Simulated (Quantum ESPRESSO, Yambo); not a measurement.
Related calculations, starting from CsI (Pm-3m).

```xyz
2
Lattice="4.5667 0.0000 0.0000 0.0000 4.5667 0.0000 0.0000 0.0000 4.5667" Properties=species:S:1:pos:R:3 pbc="T T T"
Cs    0.0000    0.0000    0.0000
I     2.2833    2.2833    2.2833
```

The cell and positions come from the Crystallography Open Database and are kept as given unless a step says otherwise. Spin-orbit coupling is left out unless a run names it.

G0W0 on PBE (4×4×4 mesh, Godby-Needs plasmon pole) with the screening cutoff raised and the other setting held. Program: Yambo 5.3.0.

| run | 1000 × cutoff^(−3/2) (eV^(−3/2)) | G0W0 gap (eV) |
| --- | --- | --- |
| 117 bands, screening to 244.9 eV | 0.2609 | 5.579 |
| 117 bands, screening to 95.2 eV | 1.077 | 5.591 |
| 117 bands, screening to 61.2 eV | 2.089 | 5.479 |

Question: Fit the values against 1000 × cutoff^(−3/2) by a straight line and predict the withheld run, 117 bands, screening to 197.3 eV (1000 × cutoff^(−3/2) = 0.3608). How good is the prediction?

Least squares: the means are x = 1.142 and y = 5.550 eV; Σ(x − x̄)(y − ȳ) = -0.09588 and Σ(x − x̄)² = 1.677, so the slope is -0.05718.

G0W0: 5.615 −0.0572 x eV, with an r.m.s. residual of 0.026 eV. It predicts 5.594 eV; the run gave 5.582 eV, a miss of −0.012 eV, 11 % of the range of the series. The form holds roughly.

With all rows in place the slope between neighbours lies between -0.1104 and +0.02956, so the series is no line and its intercept is not to be trusted.

Bands and cutoff are coupled, so one setting never gives the basis limit.

Limits: not at the basis limit; no spin-orbit coupling.

Wall times in the study that this comes from, which may hold more runs than are used here (PBE, CsI, 2 atoms, k-mesh 4×4×4, cutoff 76 Ry), all on 8 MPI ranks of Arm Neoverse V1, shared host:

| program | run | bands | wall time |
| --- | --- | --- | --- |
| Quantum ESPRESSO's pw.x | SCF | – | 6.5 s |
| Quantum ESPRESSO's pw.x | states at fixed density | 414 | 2.3 min |

Each time is that of one step. Some steps read the files of earlier runs, which need not all be listed here.

[Paths, hosts, dates, memory and timing lines, banners, echoed tables and standing remarks are left out of the program output.]

[Logs are printed without paths, hosts, clocks, repeated set-up lines and the standing remarks that a program may print on its own settings, such as how far it seeks lower states.]

[Runs of the session that timed out or met a known fault of the program may be left out.]

[Hosts, paths, dates, database ids (printed as entryN), source tags and the programs' standing remarks are cut or masked in the printed files.]

[This study's Quantum ESPRESSO runs used version 7.5.]
